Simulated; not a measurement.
# One crystal, many levels of theory: Ta3N5 (Cmcm), part 3 of 3

Wanted: a ladder of band gaps for Ta3N5 (Cmcm), from density functionals to G0W0.

Density functionals, hybrids and G0W0, plane waves, PAW. Known limits of the many-body steps: finite bands, screening cutoff and k mesh; no spin-orbit coupling in G0W0.

So far. Step 9 (G0W0@PBE, 4×4×2 mesh, 849 empty bands, screening to 150 …): Over 13 of 14 irreducible mesh points the G0W0 gap is 1.763 eV, from k = Γ to k = (-0.500, -0.500, 0.000). The PBE gap of this run on the mesh is 1.262 eV. The two states that bound the G0W0 gap lie that far apart at the start, so the correction of the gap is 1.763 − 1.262 = +0.501 eV.

In doubt: masses and optical values from hybrid runs of this build are listed as unsure (step 10), which bears on the screening that GW takes from such a start.

### Step 11. G0W0@r2SCAN, 4×4×2 mesh, 849 empty bands, screening to 150 eV

This step: G0W0 on r2SCAN, plane waves, PAW.

File input.yaml:

```yaml
crystal:
  lattice:
    - [1.9431, -5.1059, 0.0]
    - [1.9431, 5.1059, 0.0]
    - [0.0, 0.0, 10.2624]
  atoms:
    - { symbol: Ta, position: [0.8029, 0.1971, 0.25] }
    - { symbol: Ta, position: [0.1971, 0.8029, 0.75] }
    - { symbol: Ta, position: [0.86545, 0.13455, 0.55906] }
    - { symbol: Ta, position: [0.13455, 0.86545, 0.05906] }
    - { symbol: Ta, position: [0.13455, 0.86545, 0.44094] }
    - { symbol: Ta, position: [0.86545, 0.13455, 0.94094] }
    - { symbol: "N", position: [0.23678, 0.76322, 0.25] }
    - { symbol: "N", position: [0.76322, 0.23678, 0.75] }
    - { symbol: "N", position: [0.95299, 0.04701, 0.11949] }
    - { symbol: "N", position: [0.04701, 0.95299, 0.61949] }
    - { symbol: "N", position: [0.04701, 0.95299, 0.88051] }
    - { symbol: "N", position: [0.95299, 0.04701, 0.38051] }
    - { symbol: "N", position: [0.69138, 0.30862, 0.07378] }
    - { symbol: "N", position: [0.30862, 0.69138, 0.57378] }
    - { symbol: "N", position: [0.30862, 0.69138, 0.92622] }
    - { symbol: "N", position: [0.69138, 0.30862, 0.42622] }
kpoints:
  mp_grid: { grid: [4, 4, 2] }
hamiltonian:
  xc: r2scan
scf:
  occupations: { method: fixed }
gw:
  n_empty_bands: 849
  ecut_chi: 150.0
  qp_bands: [v4, c4]
  qp_kpoints: band_edges
  screening: { model: contour_deformation }
```

The run is started by

```console
> dft run input.yaml --threads 3 --pin off --max-ram 64512MiB --backend cuda --events-out ev --progress --plain --runs-dir out --devices 1 --max-vram 24GiB  # rebuilt from the run's record
```

Numbers of over 12 decimals in the logs are rounded to 6 here.

Log:

```text
GPUs: using 1 of 1 available (devices: 1).
[...]
GPU FFT provider: cuFFT
GPU libraries: cuBLAS 13.8.2, cuFFT 12.4.0, cuSOLVER 12.3.4
Crystal: 16 atoms, lattice volume = 203.632 Å³
Basis set: ecut = 500 eV, 5109 PW (Γ), exchange–correlation on 160×160×300 points (64 copies of the dense FFT grid, shifted against one another)
Bands: 80, of which v1, the nominal top of the filled ones, is band 64 counted from 1 (63 counted from 0)
[...]
0    68     14.5584   -13.2366    -5.2273   -18.8393  0.7732    14.9362    14.9337  root
[...]
13    65     13.6557   -13.4783    -4.6238   -18.4430  0.7824    13.9981    13.9965  root
    13    66     13.6557   -13.4783    -4.6238   -18.4430  0.7824    13.9981    13.9965  root
    13    67     14.7747   -13.2426    -4.5970   -18.2378  0.7780    15.1753    15.1729  root
    13    68     14.7747   -13.2426    -4.5970   -18.2378  0.7780    15.1753    15.1729  root
[key lines of the parts left out:]
SCF converged after 8 iterations
Free energy (F): -63534.352776 eV
Fermi energy:    11.714369 eV
```

Wall time 63 s (1 × NVIDIA H100 80GB HBM3 (shared by 3 runs) with 3 threads of AMD EPYC 7R13 (Zen 3), shared host); peak memory 4.3 GiB.

Numbers from this step:

```yaml
bands_summed: 913
rpa_eps_infinity_on_this_mesh_eigenvalues: 8.956, 9.037, 10.41
plane_waves_in_the_screening_matrix: 853
g0w0_gap_over_the_corrected_points: 1.917 eV
k_of_the_valence_top: 0, 0, 0
k_of_the_conduction_bottom: -0.5, -0.5, 0
starting_gap_on_the_mesh: 1.593 eV
z_at_the_valence_top: 0.7614
z_at_the_conduction_bottom: 0.7878
least_direct_g0w0_gap_over_the_corrected_points: 2.145 eV
```

Over 13 of 14 irreducible mesh points the G0W0 gap is 1.917 eV, from k = Γ to k = (-0.500, -0.500, 0.000). The r2SCAN gap of this run on the mesh is 1.593 eV. The two states that bound the G0W0 gap lie that far apart at the start, so the correction of the gap is 1.917 − 1.593 = +0.324 eV. G0W0@r2SCAN against G0W0@HSE06 with 913 bands: 1.917 − 2.136 = −0.219 eV. The runs also differ in plane-wave cutoff (420 eV and 500 eV), so how much of this comes from the start alone is not known.

### Step 12. Gap and time by level

Each gap is the least one over the points named; times are wall times on shared hosts, not benchmarks. A G0W0 time includes the run's own self-consistent start. Runs with listed points see these and the mesh alone, so an edge that moves elsewhere is missed. Rows marked * are further runs, not shown as steps, whose inputs differ from the G0W0 step on the same start in the columns given; solver thresholds can differ too. Symmetry makes (-0.500, 0.500, 0.000) and (-0.500, -0.500, 0.000) one point.

```tsv
level	mesh	files, cutoff	bands summed, screening	points	gap (eV)	valence top	conduction bottom	least direct gap (eV)	time
LDA	6×6×2	soft_2 PAW, 420 eV	-	mesh and listed points	1.087	(0.143, 0.143, 0.000)	(-0.500, 0.500, 0.000)	1.364	3 s
PBE	6×6×2	soft_2 PAW, 420 eV	-	mesh and path	1.212	(0.143, 0.143, 0.000)	(-0.500, 0.500, 0.000)	1.479	14 s
PBE+SOC	6×6×2	soft_2 PAW, 420 eV	-	mesh and listed points	1.224	(0.143, 0.143, 0.000)	(-0.500, 0.500, 0.000)	1.473	9.8 s
r2SCAN	6×6×2	soft_2 PAW, 500 eV	-	mesh and listed points	1.545	(0.143, 0.143, 0.000)	(-0.500, 0.500, 0.000)	1.805	6.5 s
HSE06	4×4×2	soft_2 PAW, 420 eV	-	mesh and listed points	2.209	(0.143, 0.143, 0.000)	(-0.500, 0.500, 0.000)	2.448	60 s
PBE0	4×4×2	soft_2 PAW, 420 eV	-	mesh and listed points	2.906	(0.143, 0.143, 0.000)	(-0.500, 0.500, 0.000)	3.144	62 s
DDH-PBE0	4×4×2	soft_2 PAW, 420 eV	-	mesh and listed points	1.821	(0.143, 0.143, 0.000)	(-0.500, 0.500, 0.000)	2.075	2 min
G0W0@PBE*	4×4×2	soft_2 PAW, 420 eV	364, 75 eV	13 of 14 irreducible mesh points	1.599	Γ	(-0.500, -0.500, 0.000)	1.843	19 s
G0W0@PBE	4×4×2	soft_2 PAW, 420 eV	913, 150 eV	13 of 14 irreducible mesh points	1.763	Γ	(-0.500, -0.500, 0.000)	1.992	75 s
G0W0@HSE06	4×4×2	soft_2 PAW, 420 eV	913, 150 eV	13 of 14 irreducible mesh points	2.136	Γ	(-0.500, -0.500, 0.000)	2.369	3.2 min
G0W0@r2SCAN	4×4×2	soft_2 PAW, 500 eV	913, 150 eV	13 of 14 irreducible mesh points	1.917	Γ	(-0.500, -0.500, 0.000)	2.145	63 s
```

### Step 13. Outcome

```yaml
lda_over_mesh_and_listed_points: 1.087 eV
pbe_over_mesh_and_path: 1.212 eV
pbe_soc_over_mesh_and_listed_points: 1.224 eV
r2scan_over_mesh_and_listed_points: 1.545 eV
hse06_over_mesh_and_listed_points: 2.209 eV
pbe0_over_mesh_and_listed_points: 2.906 eV
ddh_pbe0_over_mesh_and_listed_points: 1.821 eV
g0w0_pbe_913_bands_4x4x2_over_13_of_14_irreducible_mesh_points: 1.763 eV
g0w0_hse06_over_13_of_14_irreducible_mesh_points: 2.136 eV
g0w0_r2scan_over_13_of_14_irreducible_mesh_points: 1.917 eV
known_limits: finite bands, screening cutoff and k mesh; no spin-orbit coupling in G0W0
```

**Reading.** The rows run from 1.087 eV (LDA) to 2.906 eV (PBE0). They differ in mesh, plane-wave cutoff, bands and screening cutoff of G0W0 and the points over which the gap was sought as well as in level, so only pairs that share these are like for like. PBE against LDA: 1.212 − 1.087 = +0.125 eV, with the same mesh, files and cutoff, and both edges at the same k points. PBE+SOC against PBE: 1.224 − 1.212 = +0.012 eV, with the same mesh, set of files (read in its fully relativistic form for the spin-orbit run) and cutoff, and both edges at the same k points. The spin-orbit run sees mesh and listed points alone, so its gap is an upper bound: the coupling can move an edge off these points, and the change over the zone, its sign included where it is small, is not known. PBE0 against HSE06: 2.906 − 2.209 = +0.697 eV, with the same mesh, files and cutoff, and both edges at the same k points. DDH-PBE0 against PBE0: 1.821 − 2.906 = −1.085 eV, with the same mesh, files and cutoff, and both edges at the same k points. G0W0@HSE06 against G0W0@PBE with 913 bands: 2.136 − 1.763 = +0.373 eV, with the same mesh, files and cutoffs, and both edges at the same k points. The dielectric-dependent hybrid took 0.094 of exact exchange, against 0.25 in PBE0. G0W0@PBE (913 bands, 4×4×2) moves the gap of its own start on the mesh by 1.763 − 1.262 = +0.501 eV, between the same two levels. Over mesh and path, PBE puts the valence top at k = (0.143, 0.143, 0.000), where no G0W0 correction was computed. The G0W0 gap over the whole zone is therefore not known from this run; at its settings it can only be equal to or under the 1.763 eV found, and no correction is carried over from another point. For the start itself the gap is 1.212 eV over mesh and path and 1.262 eV on the mesh of the G0W0 run, in runs that differ in mesh (6×6×2 and 4×4×2). G0W0@HSE06 moves the gap of its own start on the mesh by 2.136 − 2.229 = −0.093 eV, between the same two levels. Over mesh and listed points, HSE06 puts the valence top at k = (0.143, 0.143, 0.000), where no G0W0 correction was computed. The G0W0 gap over the whole zone is therefore not known from this run; at its settings it can only be equal to or under the 2.136 eV found, and no correction is carried over from another point. For the start itself the gap is 2.209 eV over mesh and listed points and 2.229 eV on the mesh of the G0W0 run. G0W0@r2SCAN moves the gap of its own start on the mesh by 1.917 − 1.593 = +0.324 eV, between the same two levels. Over mesh and listed points, r2SCAN puts the valence top at k = (0.143, 0.143, 0.000), where no G0W0 correction was computed. The G0W0 gap over the whole zone is therefore not known from this run; at its settings it can only be equal to or under the 1.917 eV found, and no correction is carried over from another point. For the start itself the gap is 1.545 eV over mesh and listed points and 1.593 eV on the mesh of the G0W0 run, in runs that differ in mesh (6×6×2 and 4×4×2). What spin-orbit coupling does to the G0W0 levels was not computed, so no sum with the G0W0 gap is formed. For G0W0@PBE: from 364 bands and 75 eV to 913 bands and 150 eV the gap moves by 1.763 − 1.599 = +0.164 eV; bands and screening cutoff rise together, so their parts are not told apart. Two runs can't test a law of convergence, so the limit is not known. The other G0W0 rows are shown at one basis each (913 bands), so their distance from the limit is not known here. The G0W0 runs are scalar-relativistic. No pair of G0W0 runs that differ in the mesh alone is shown (4×4×2 is a supercell whose nearest images lie 16 Å apart), so the error from the mesh is not known here. G0W0 is shown with one set of atomic data (soft_2 PAW), so the error from the files is not known here.

[Paths, hosts, dates, memory and timing lines, banners, echoed tables and standing remarks are left out of the program output.]

[Logs are printed without paths, hosts, clocks, repeated set-up lines and the standing remarks that a program may print on its own settings, such as how far it seeks lower states.]

[Runs of the session that timed out or met a known fault of the program may be left out.]

[Cells called generated may have been cut or substituted from an entry of the Crystallography Open Database or the Materials Project.]

[Hosts, paths, dates, database ids (printed as entryN), source tags and the programs' standing remarks are cut or masked in the printed files.]

[Where an RPA ε∞ is given, it is that of the G0W0 mesh and is not shown converged in it. Names of k-points follow the symmetry that the program found, which can be lower than the space group named. Band edges on a path are those of the sampled points; other points can move an edge, and change direct to indirect where valleys lie close.]

[Hybrid gaps are those of their k-mesh and are not shown converged in it.]
